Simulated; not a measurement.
# AlN (P6_3mc): W_Al, q = +1

Aim: the structure, spin and electronic states of W_Al in AlN (P6_3mc) with charge +1. The model is a cell of 72 host atoms with 1 Al taken out and 1 W put in.

Main program and level: unnamed code; plane-wave PAW DFT, r2SCAN; relaxation and single points of a defect supercell at fixed charge in a uniform background.

## (1) The structure

The cell holds 72 atoms: 35 Al, 36 N and 1 W. Cell: a = 9.320 Å, b = 9.320 Å, c = 9.956 Å, α = 90.0°, β = 90.0°, γ = 120.0°. It derives from AlN (space group P6_3mc). Nearest the centre at fractional (0.444, 0.556, 0.500): W34 at 0.00 Å, N11 at 1.89 Å, N43 at 1.89 Å, N35 at 1.89 Å, N40 at 1.90 Å, Al9 at 3.07 Å, Al13 at 3.07 Å, Al41 at 3.07 Å. The cell carries charge +1.

As a file:

```xyz
72
Lattice="9.3196 0.0000 0.0000 -4.6598 8.0710 0.0000 0.0000 0.0000 9.9565" Properties=species:S:1:pos:R:3 pbc="T T T"
Al    1.5533    0.8968    2.4852
Al    0.0000    1.7936    4.9743
N     1.5533    0.8968    4.3848
N     0.0000    1.7936    1.8957
Al    1.5533    0.8968    7.4634
Al    0.0000    1.7936    9.9525
N     1.5533    0.8968    9.3631
N     0.0000    1.7936    6.8739
Al    0.0000    3.5871    2.4852
Al   -1.5533    4.4839    4.9743
N     0.0000    3.5871    4.3848
N    -1.5533    4.4839    1.8957
Al    0.0000    3.5871    7.4634
Al   -1.5533    4.4839    9.9525
N     0.0000    3.5871    9.3631
N    -1.5533    4.4839    6.8739
Al   -1.5533    6.2774    2.4852
Al   -3.1065    7.1742    4.9743
N    -1.5533    6.2774    4.3848
N    -3.1065    7.1742    1.8957
Al   -1.5533    6.2774    7.4634
Al   -3.1065    7.1742    9.9525
N    -1.5533    6.2774    9.3631
N    -3.1065    7.1742    6.8739
Al    4.6598    0.8968    2.4852
Al    3.1065    1.7936    4.9743
N     4.6598    0.8968    4.3848
N     3.1065    1.7936    1.8957
Al    4.6598    0.8968    7.4634
Al    3.1065    1.7936    9.9525
N     4.6598    0.8968    9.3631
N     3.1065    1.7936    6.8739
Al    3.1065    3.5871    2.4852
W     1.5533    4.4839    4.9743
N     3.1065    3.5871    4.3848
N     1.5533    4.4839    1.8957
Al    3.1065    3.5871    7.4634
Al    1.5533    4.4839    9.9525
N     3.1065    3.5871    9.3631
N     1.5533    4.4839    6.8739
Al    1.5533    6.2774    2.4852
Al    0.0000    7.1742    4.9743
N     1.5533    6.2774    4.3848
N     0.0000    7.1742    1.8957
Al    1.5533    6.2774    7.4634
Al    0.0000    7.1742    9.9525
N     1.5533    6.2774    9.3631
N     0.0000    7.1742    6.8739
Al    7.7663    0.8968    2.4852
Al    6.2130    1.7936    4.9743
N     7.7663    0.8968    4.3848
N     6.2130    1.7936    1.8957
Al    7.7663    0.8968    7.4634
Al    6.2130    1.7936    9.9525
N     7.7663    0.8968    9.3631
N     6.2130    1.7936    6.8739
Al    6.2130    3.5871    2.4852
Al    4.6598    4.4839    4.9743
N     6.2130    3.5871    4.3848
N     4.6598    4.4839    1.8957
Al    6.2130    3.5871    7.4634
Al    4.6598    4.4839    9.9525
N     6.2130    3.5871    9.3631
N     4.6598    4.4839    6.8739
Al    4.6598    6.2774    2.4852
Al    3.1065    7.1742    4.9743
N     4.6598    6.2774    4.3848
N     3.1065    7.1742    1.8957
Al    4.6598    6.2774    7.4634
Al    3.1065    7.1742    9.9525
N     4.6598    6.2774    9.3631
N     3.1065    7.1742    6.8739
```

Screening for the image-charge correction: ε∞ = (4.49, 4.49, 4.72), ε0 = (8.15, 8.15, 9.65), computed on the host (DFPT, PBEsol, on the r2SCAN cell), and a cell off the functional's own equilibrium shifts the ionic part.

The cell's shortest repeat is 9.3 Å.

Spin is on, and the cell's moment is fixed at 2 μB.

## (2) Geometry, r2SCAN

Each atom starts 0.05 Å or so off its site in a random direction: a symmetric start keeps its symmetry, and would miss off-centre moves and Jahn–Teller distortions. Forces are taken at one point at (¼, ¼, ¼). The cell holds 1 electron fewer than the neutral one, with a uniform background that keeps it neutral on the whole. The moment is locked at 2 μB to get this spin state; other moments, where tried, are runs of their own.

Contents of qp1_M2.relax/input.yaml:

```yaml
crystal:
  lattice:
    - [9.31956554, 9.0e-08, 0.0]
    - [-4.65978284, 8.07098046, 0.0]
    - [0.0, 0.0, 9.95647772]
  atoms:
    - { symbol: Al, position: [0.22222222, 0.11111111, 0.24960167] }
    - { symbol: Al, position: [0.11111111, 0.22222222, 0.49960167] }
    - { symbol: "N", position: [0.22222222, 0.11111111, 0.44039833] }
    - { symbol: "N", position: [0.11111111, 0.22222222, 0.19039833] }
    - { symbol: Al, position: [0.22222222, 0.11111111, 0.74960167] }
    - { symbol: Al, position: [0.11111111, 0.22222222, 0.99960167] }
    - { symbol: "N", position: [0.22222222, 0.11111111, 0.94039833] }
    - { symbol: "N", position: [0.11111111, 0.22222222, 0.69039833] }
    - { symbol: Al, position: [0.22222222, 0.44444444, 0.24960167] }
    - { symbol: Al, position: [0.11111111, 0.55555556, 0.49960167] }
    - { symbol: "N", position: [0.22222222, 0.44444444, 0.44039833] }
    - { symbol: "N", position: [0.11111111, 0.55555556, 0.19039833] }
    - { symbol: Al, position: [0.22222222, 0.44444444, 0.74960167] }
    - { symbol: Al, position: [0.11111111, 0.55555556, 0.99960167] }
    - { symbol: "N", position: [0.22222222, 0.44444444, 0.94039833] }
    - { symbol: "N", position: [0.11111111, 0.55555556, 0.69039833] }
    - { symbol: Al, position: [0.22222222, 0.77777778, 0.24960167] }
    - { symbol: Al, position: [0.11111111, 0.88888889, 0.49960167] }
    - { symbol: "N", position: [0.22222222, 0.77777778, 0.44039833] }
    - { symbol: "N", position: [0.11111111, 0.88888889, 0.19039833] }
    - { symbol: Al, position: [0.22222222, 0.77777778, 0.74960167] }
    - { symbol: Al, position: [0.11111111, 0.88888889, 0.99960167] }
    - { symbol: "N", position: [0.22222222, 0.77777778, 0.94039833] }
    - { symbol: "N", position: [0.11111111, 0.88888889, 0.69039833] }
    - { symbol: Al, position: [0.55555556, 0.11111111, 0.24960167] }
    - { symbol: Al, position: [0.44444444, 0.22222222, 0.49960167] }
    - { symbol: "N", position: [0.55555556, 0.11111111, 0.44039833] }
    - { symbol: "N", position: [0.44444444, 0.22222222, 0.19039833] }
    - { symbol: Al, position: [0.55555556, 0.11111111, 0.74960167] }
    - { symbol: Al, position: [0.44444444, 0.22222222, 0.99960167] }
    - { symbol: "N", position: [0.55555556, 0.11111111, 0.94039833] }
    - { symbol: "N", position: [0.44444444, 0.22222222, 0.69039833] }
    - { symbol: Al, position: [0.55555556, 0.44444444, 0.24960167] }
    - { symbol: W, position: [0.44444444, 0.55555556, 0.49960167], spin: 2.0 }
    - { symbol: "N", position: [0.55555556, 0.44444444, 0.44039833] }
    - { symbol: "N", position: [0.44444444, 0.55555556, 0.19039833] }
    - { symbol: Al, position: [0.55555556, 0.44444444, 0.74960167] }
    - { symbol: Al, position: [0.44444444, 0.55555556, 0.99960167] }
    - { symbol: "N", position: [0.55555556, 0.44444444, 0.94039833] }
    - { symbol: "N", position: [0.44444444, 0.55555556, 0.69039833] }
    - { symbol: Al, position: [0.55555556, 0.77777778, 0.24960167] }
    - { symbol: Al, position: [0.44444444, 0.88888889, 0.49960167] }
    - { symbol: "N", position: [0.55555556, 0.77777778, 0.44039833] }
    - { symbol: "N", position: [0.44444444, 0.88888889, 0.19039833] }
    - { symbol: Al, position: [0.55555556, 0.77777778, 0.74960167] }
    - { symbol: Al, position: [0.44444444, 0.88888889, 0.99960167] }
    - { symbol: "N", position: [0.55555556, 0.77777778, 0.94039833] }
    - { symbol: "N", position: [0.44444444, 0.88888889, 0.69039833] }
    - { symbol: Al, position: [0.88888889, 0.11111111, 0.24960167] }
    - { symbol: Al, position: [0.77777778, 0.22222222, 0.49960167] }
    - { symbol: "N", position: [0.88888889, 0.11111111, 0.44039833] }
    - { symbol: "N", position: [0.77777778, 0.22222222, 0.19039833] }
    - { symbol: Al, position: [0.88888889, 0.11111111, 0.74960167] }
    - { symbol: Al, position: [0.77777778, 0.22222222, 0.99960167] }
    - { symbol: "N", position: [0.88888889, 0.11111111, 0.94039833] }
    - { symbol: "N", position: [0.77777778, 0.22222222, 0.69039833] }
    - { symbol: Al, position: [0.88888889, 0.44444444, 0.24960167] }
    - { symbol: Al, position: [0.77777778, 0.55555556, 0.49960167] }
    - { symbol: "N", position: [0.88888889, 0.44444444, 0.44039833] }
    - { symbol: "N", position: [0.77777778, 0.55555556, 0.19039833] }
    - { symbol: Al, position: [0.88888889, 0.44444444, 0.74960167] }
    - { symbol: Al, position: [0.77777778, 0.55555556, 0.99960167] }
    - { symbol: "N", position: [0.88888889, 0.44444444, 0.94039833] }
    - { symbol: "N", position: [0.77777778, 0.55555556, 0.69039833] }
    - { symbol: Al, position: [0.88888889, 0.77777778, 0.24960167] }
    - { symbol: Al, position: [0.77777778, 0.88888889, 0.49960167] }
    - { symbol: "N", position: [0.88888889, 0.77777778, 0.44039833] }
    - { symbol: "N", position: [0.77777778, 0.88888889, 0.19039833] }
    - { symbol: Al, position: [0.88888889, 0.77777778, 0.74960167] }
    - { symbol: Al, position: [0.77777778, 0.88888889, 0.99960167] }
    - { symbol: "N", position: [0.88888889, 0.77777778, 0.94039833] }
    - { symbol: "N", position: [0.77777778, 0.88888889, 0.69039833] }
  host:
    repeats: [3, 3, 2]
    atoms:
      - { symbol: Al, position: [0.66666667, 0.33333333, 0.49920333] }
      - { symbol: Al, position: [0.33333333, 0.66666667, 0.99920333] }
      - { symbol: "N", position: [0.66666667, 0.33333333, 0.88079667] }
      - { symbol: "N", position: [0.33333333, 0.66666667, 0.38079667] }
total_charge: 1
basis:
  ecutwfc: 500
  xc_grid: 2
hamiltonian:
  xc: r2scan
  pseudopotentials: { kind: paw, paw: { folder: soft_1 } }
kpoints:
  mp_grid: { grid: [1, 1, 1], shift: [0.25, 0.25, 0.25] }
magnetization:
  spin_polarized: true
  initial_magnetization: 2
  spin_locking: { lock_magnetization: hard }
scf:
  occupations: { method: fixed }
  max_iter: 60
output:
  forces: true
  charged_corrections:
    epsilon: [4.49, 4.49, 4.72]
    static_epsilon: [8.15, 8.15, 9.65]
    defect_position: [0.444444, 0.555556, 0.499602]
relax:
  f_tol: 0.02
  max_steps: 80
  random_displacement: { amplitude: 0.05, seed: 3312 }
checkpoint:
  write: "../qp1_M2.relax.run"
  compress: false
  write_wavefunctions: true
  write_every: 100000
```

Command:

```bash
$ dft run input.yaml --threads 8 --pin off --max-ram 15073MiB --backend cpu --events-out ev --progress --plain --runs-dir out
```

Numbers of over 12 decimals in the logs are rounded to 6 here.

Log:

```text
[... repeated set-up lines and file paths are left out, and long positions are rounded to six places ...]
Warning: This run holds its total moment fixed (magnetization.spin_locking.lock_magnetization: hard) and mixes its density by anderson or broyden (scf.mixing.algorithm, typed or taken by auto). [...]
Engine: dft, aarch64-unknown-linux-gnu
Pseudopotentials: kind: paw
Pseudopotential: Al, paw, valence charge 3, recommended cutoff 500 eV (meta_gga), soft_1/Al.paw
Pseudopotential: N, paw, valence charge 5, recommended cutoff 500 eV (meta_gga), soft_1/N.paw
Pseudopotential: W, paw, valence charge 14, recommended cutoff 500 eV (meta_gga), soft_1/W.paw
Functional definition: r2SCAN
  parameter k0 = 0.174
  parameter k1 = 0.065
  parameter a1 = 4.9479
  exchange = r2scan_x(k0 = k0, k1 = k1, a1 = a1)
  correlation = r2scan_c
Crystal: 72 atoms, lattice volume = 748.907 Å³
Basis set: ecut = 500 eV, 18913 PW (Γ), exchange–correlation on 144×144×150 points (8 copies of the dense FFT grid, shifted against one another)
Bands: 222, of which v1, the nominal top of the filled ones, is band 149 counted from 1 (148 counted from 0)
Symmetry: 1 space group operations
k-points: 1
Non-local potential: Al, projectors of the file, l = 0: 2, l = 1: 2, l = 2: 1
Non-local potential: N, projectors of the file, l = 0: 2, l = 1: 2, l = 2: 1
Non-local potential: W, projectors of the file, l = 0: 3, l = 1: 2, l = 2: 2, l = 3: 1
PAW form: soft (Blöchl's): semilocal exchange-correlation on the pseudo side does not see the compensation charge
PAW frozen core: Al, regenerated for the run's functional (the file was generated under x = pbe(κ = 0.804, μ = 0.219515), c = pbe(β = 0.066725))
PAW frozen core: N, regenerated for the run's functional (the file was generated under x = pbe(κ = 0.804, μ = 0.219515), c = pbe(β = 0.066725))
PAW frozen core: W, regenerated for the run's functional (the file was generated under x = pbe(κ = 0.804, μ = 0.219515), c = pbe(β = 0.066725))
PAW one-centre angular grid: Al, 302 points (default); XC on 160 Gauss nodes
PAW one-centre angular grid: N, 302 points (default); XC on 160 Gauss nodes
PAW one-centre angular grid: W, 590 points (default); XC on 160 Gauss nodes
Initial density: superposition of atomic densities (chi_scale 0.1, normalization cell, long waves kept (reshape's long-wave potential 0.05 eV rms))
Starting moments: Σ|m| = 2 μB on 1 of 72 sites
Initial wavefunctions: pseudopotential atomic-orbital guess
Functional: x = r2scan, c = r2scan; τ floored in thin density (d = 2e-4 eV/Å³)
SCF iter   1: F=—  HF=-43324.793907 eV  |F-HF|=—  |Δ(HF+E_count)|=         —  Δρ=7.03e-2 (↑7.03e-2 ↓6.99e-2)  dr2=1.78e2  dr2_τ=5.10e0  dr2_m=6.33e-1  M=2.000 μB ∫|m|=2.071 μB  β_m=1.20  ethr=3.10e-3  ⟨swp⟩=4.0  Hψ=1378  notcnv=0  defer=138
preconditioner: auto → Resta (q_TF=auto, 2.340 Å⁻¹)  ε∞=3.3  [insulator: Δε(μ)=0.647 eV  Ē_g=15.103 eV  n_scr=162 (ndim 8)  ℏωp=23.1 eV  f_vac=0.000  ε∞_Penn≈3.3]
spin=Collinear: Resta preconditioning applied to the charge; magnetization (m = ρ↑ − ρ↓) channel mixes plain (no charge-response kernel on spin).
SCF iter   2: F=—  HF=-43289.447204 eV  |F-HF|=—  |Δ(HF+E_count)|=    3.53e1  Δρ=3.58e-2 (↑3.58e-2 ↓3.56e-2)  dr2=4.73e1  dr2_τ=4.20e-1  dr2_m=8.49e-3  M=2.000 μB ∫|m|=2.110 μB  β_m=1.20  ethr=3.10e-3  ⟨swp⟩=3.0  Hψ=772  notcnv=0  defer=142  κ⁻¹=1.0e0(r=1)
SCF iter   3: F=—  HF=-43284.664069 eV  |F-HF|=—  |Δ(HF+E_count)|=    4.78e0  Δρ=1.80e-2 (↑1.78e-2 ↓1.80e-2)  dr2=6.15e0  dr2_τ=6.25e-2  dr2_m=7.86e-3  M=2.000 μB ∫|m|=2.133 μB  β_m=1.20  ethr=3.10e-3  ⟨swp⟩=2.5  Hψ=685  notcnv=0  defer=139  κ⁻¹=6.4e-2(r=2)
SCF iter   4: F=—  HF=-43285.303272 eV  |F-HF|=—  |Δ(HF+E_count)|=   6.39e-1  Δρ=1.20e-2 (↑1.20e-2 ↓1.19e-2)  dr2=2.19e0  dr2_τ=3.18e-2  dr2_m=1.08e-3  M=2.000 μB ∫|m|=2.132 μB  β_m=1.20  ethr=2.06e-3  ⟨swp⟩=2.0  Hψ=465  notcnv=0  defer=141  κ⁻¹=6.5e-3(r=3)
SCF iter   5: F=—  HF=-43285.490510 eV  |F-HF|=—  |Δ(HF+E_count)|=   1.87e-1  Δρ=1.85e-3 (↑1.85e-3 ↓1.67e-3)  dr2=7.03e-2  dr2_τ=1.42e-3  dr2_m=1.13e-3  M=2.000 μB ∫|m|=2.131 μB  β_m=1.20  ethr=7.34e-4  ⟨swp⟩=2.0  Hψ=316  notcnv=0  defer=141  κ⁻¹=3.9e-4(r=4)
SCF iter   6: F=—  HF=-43285.496172 eV  |F-HF|=—  |Δ(HF+E_count)|=   5.66e-3  Δρ=9.61e-4 (↑8.64e-4 ↓9.61e-4)  dr2=1.55e-2  dr2_τ=2.98e-4  dr2_m=2.65e-4  M=2.000 μB ∫|m|=2.127 μB  β_m=1.20  ethr=2.36e-5  ⟨swp⟩=3.0  Hψ=573  notcnv=0  defer=142  κ⁻¹=2.5e-4(r=5)
SCF iter   7: F=—  HF=-43285.498389 eV  |F-HF|=—  |Δ(HF+E_count)|=   2.22e-3  Δρ=5.24e-4 (↑5.24e-4 ↓5.20e-4)  dr2=3.98e-3  dr2_τ=7.95e-5  dr2_m=2.69e-6  M=2.000 μB ∫|m|=2.127 μB  β_m=1.20  ethr=5.19e-6  ⟨swp⟩=3.0  Hψ=689  notcnv=0  defer=142  κ⁻¹=1.6e-5(r=6)
SCF iter   8: F=—  HF=-43285.498442 eV  |F-HF|=—  |Δ(HF+E_count)|=   5.30e-5  Δρ=2.49e-4 (↑2.46e-4 ↓2.49e-4)  dr2=1.02e-3  dr2_τ=2.26e-5  dr2_m=3.08e-6  M=2.000 μB ∫|m|=2.126 μB  β_m=1.20  ethr=1.33e-6  ⟨swp⟩=2.5  Hψ=526  notcnv=0  defer=142  κ⁻¹=4.4e-6(r=7)
SCF iter   9: F=—  HF=-43285.498769 eV  |F-HF|=—  |Δ(HF+E_count)|=   3.27e-4  Δρ=5.79e-5 (↑5.43e-5 ↓5.79e-5)  dr2=8.11e-5  dr2_τ=1.28e-6  dr2_m=9.23e-7  M=2.000 μB ∫|m|=2.126 μB  β_m=1.20  ethr=3.43e-7  ⟨swp⟩=2.0  Hψ=571  notcnv=0  defer=142  κ⁻¹=6.0e-7(r=8)
[...]
relax step   7: F+E_penalty+E_count = -43288.46948881 eV  Δ(F+E_penalty+E_count) = -2.201e-4 eV  max|allowed force component| = 2.547e-3 eV/Å  Δτ_max = 0.0015 Å  (6 SCF iters, accepted)
NSCF: frozen V_eff on 1 k-points
the band table was solved once a step of the walk had ended and its energy, with any forces and stress, was formed, with the checks that follow a solve (2432 applications of the Hamiltonian). They found nothing against the state; [...]
iter 1 solved again at ethr=1.84e-11 eV; its pass at ethr=3.10e-3 eV (dr2=5.49e-8 eV) is discarded
SCF iter   1: F=—  HF=-43288.469489 eV  |F-HF|=—  |Δ(HF+E_count)|=         —  Δρ=1.72e-6 (↑1.68e-6 ↓1.72e-6)  dr2=5.47e-8  dr2_τ=7.45e-10  dr2_m=1.19e-9  M=2.000 μB ∫|m|=2.140 μB  β_m=1.20  ethr=1.84e-11  ⟨swp⟩=1.0  Hψ=1238  notcnv=0
SCF iter   2: F=-43288.469489 eV  HF=-43288.469489 eV  |F-HF|=9.20e-9  |Δ(HF+E_count)|=   8.95e-9  Δρ=1.18e-6 (↑1.18e-6 ↓1.17e-6)  dr2=2.74e-8  dr2_τ=2.69e-10  dr2_m=6.50e-11  M=2.000 μB ∫|m|=2.140 μB  ethr=1.84e-11  ⟨swp⟩=3.0  Hψ=902  notcnv=0
SCF 8 converged in 2 iterations: F = -43288.469489 eV  dr2 = 2.74e-8
NSCF: frozen V_eff on 1 k-points
the band table was solved once a step of the walk had ended and its energy, with any forces and stress, was formed, with the checks that follow a solve (1567 applications of the Hamiltonian). They found nothing against the state; [...]
SCF converged after 2 iterations
Stability not checked: this state was not tested for a lower state beside it, because the mixer in use, unlike msr1, does not test its closes by its own steps (another_mixer; see scf.mixing.algorithm and scf.lower_state_search)
Magnetization: 2.0000 μB (150.0000 up, 148.0000 down)
Absolute magnetization: 2.1446 μB (∫|ρ↑−ρ↓|, with the PAW one-centre terms)
Spin contamination: 0.0082 ħ² per cell (⟨S²⟩ above its minimum at these occupations)
Per-site moments (μB) at R_I (Å): [(2.18314549476513e-5, 0.776713), (0.00251252, 0.767604), (-0.000375399, 0.776980), [... 69 left out ...]
Free energy (F): -43288.469489 eV
Harris-Foulkes:  -43288.469489 eV  (|F-HF|=9.20e-9)
Internal energy: -43288.469489 eV  (E = F + TS)
E sigma→0 (E₀):  -43288.469489 eV
Fermi energy:    9.629516 (↑ 9.629516, ↓ 6.968184) eV
--- Per-component energies (eV) ---
  E_band       = 190.823852
  E_kinetic    = 6070.128928
  E_local      = -9109.229890  (includes V_loc(G=0)·N_el)
  E_nonlocal   = 1536.791833
  E_hartree    = 3480.239028
  E_xc         = -3673.153198
  E_vxc        = -4452.751752  (∫ρ·V_xc dr)
  E_paw        = -29912.084704  (= ΣΔE_a)
  E_vpaw       = -1052.207980  (= ΣTr[D̂ρ^β])
  E_aug_tail   = 0.000511  (compensation charges beyond the density's cutoff)
  E_vtau       = 237.614650  (kinetic-family band-sum trace: ∫τ·v_τ [+ j·A + Jᵃ·Aᵃ] dr)
  E_ewald      = -11677.405728
  E_core_change = -3.756270  (= ΣΔE_core)
  E_smearing   = -0.000000  (= −TS)
  E_closure    = 0.000000  (closes the sum)
  E_deformation_potential = 17.553064  (in the stress; not in F)
  Σ components = -43288.469489   (vs F -43288.469489, Δ=0.00e0)
--- Forces (eV/Å), atoms counted from 1 ---
  atom   1  Al     0.00023438     0.00015101     0.00015160
  atom   2  Al    -0.00004103     0.00028216     0.00164947
  [... 6 atoms left out ...]
  atom   9  Al    -0.00079315     0.00017822     0.00034996
  [... 1 atom left out ...]
  atom  11  N      0.00121051     0.00035714     0.00091354
  [... 1 atom left out ...]
  atom  13  Al     0.00027838     0.00045080    -0.00115895
  [... 20 atoms left out ...]
  atom  34  W     -0.00257842     0.00066710     0.00066708
  atom  35  N     -0.00000681    -0.00017048     0.00014554
  [... 1 atom left out ...]
  atom  37  Al    -0.00051735     0.00042351    -0.00024377
  [... 2 atoms left out ...]
  atom  40  N      0.00059884     0.00016896     0.00121953
  atom  41  Al    -0.00008812     0.00042027     0.00085640
  [... 1 atom left out ...]
  atom  43  N      0.00016365    -0.00011803     0.00063157
  [... 1 atom left out ...]
  atom  45  Al     0.00005967    -0.00047135    -0.00077019
  [... 27 atoms left out ...]
  max |Σ_I F_I| component: 2.26e-2 eV/Å
--- Charged-cell corrections in eV (Makov–Payne, q = +1.000 e, ε = [8.150, 8.150, 9.650]) ---
  F (periodic)     = -43288.469489  (uncorrected; the corrections below are reported, never added to it)
  E_corr1          = +0.262777  (monopole, q²α_M/2ε̄L, of the cell on which ε is isotropic)
  F Makov-Payne    = -43288.206711  (F + E_corr1; no measured alignment; for a localised charge, not one spread in a band: unchecked)
  no potential alignment in this run, which stands beside a crystal: run the host's input off dft write-host-input, and read the two finished runs by dft place-levels (neither reads a slab, a wire or a sheet, whose cell leaves a vacuum)
--- Band table (eV) ---
  k-point 0 ↑: bands = ["-67.2506", "-31.1811", "-31.1776", "-31.0888", [... 214 left out ...] "18.0690", "18.1557", "18.1624", "18.2674"]
  k-point 0 ↓: bands = ["-66.4722", "-30.1890", "-30.1802", "-29.7247", [... 214 left out ...] "18.0860", "18.1769", "18.1976", "18.2983"]
--- Relaxed structure (7 steps of the walk, 7 accepted, 0 SCFs on fresh bases) ---
  F+E_penalty+E_count = -43288.46948881 eV   max|allowed force component| = 2.547e-3 eV/Å
  atoms:
    - { symbol: Al, position: [0.221829, 0.110524, 0.249551] }
    - { symbol: Al, position: [0.105755, 0.216249, 0.501983] }
    [... 6 atoms left out ...]
    - { symbol: Al, position: [0.215661, 0.441022, 0.244878] }
    [... 1 atom left out ...]
    - { symbol: N, position: [0.206480, 0.436733, 0.437278] }
    [... 1 atom left out ...]
    - { symbol: Al, position: [0.220603, 0.443407, 0.751660] }
    [... 20 atoms left out ...]
    - { symbol: W, position: [0.444589, 0.554816, 0.482559] }
    - { symbol: N, position: [0.563132, 0.436152, 0.437143] }
    [... 1 atom left out ...]
    - { symbol: Al, position: [0.556033, 0.443338, 0.751754] }
    [... 2 atoms left out ...]
    - { symbol: N, position: [0.444445, 0.554999, 0.690673] }
    - { symbol: Al, position: [0.558342, 0.783713, 0.244897] }
    [... 1 atom left out ...]
    - { symbol: N, position: [0.562685, 0.792936, 0.437335] }
    [... 1 atom left out ...]
    - { symbol: Al, position: [0.555994, 0.778808, 0.751658] }
    [... 27 atoms left out ...]
```

The job ended after 1.9 min (8 threads of Arm Neoverse V1, shared host; peak memory 2.8 GiB; 15 min of CPU time).

(Continued in part 2 of 2.)

[Logs are printed without paths, hosts, clocks, repeated set-up lines and the standing remarks that a program may print on its own settings, such as how far it seeks lower states.]

[Hosts, paths, dates, database ids (printed as entryN), source tags and the programs' standing remarks are cut or masked in the printed files.]

[A defect's name tells the site on which it was built; relaxed atoms can leave that site.]

[For some hosts the program warned that the k-mesh of the response run may be too coarse for force constants and the static dielectric constant; such warnings are not shown here.]
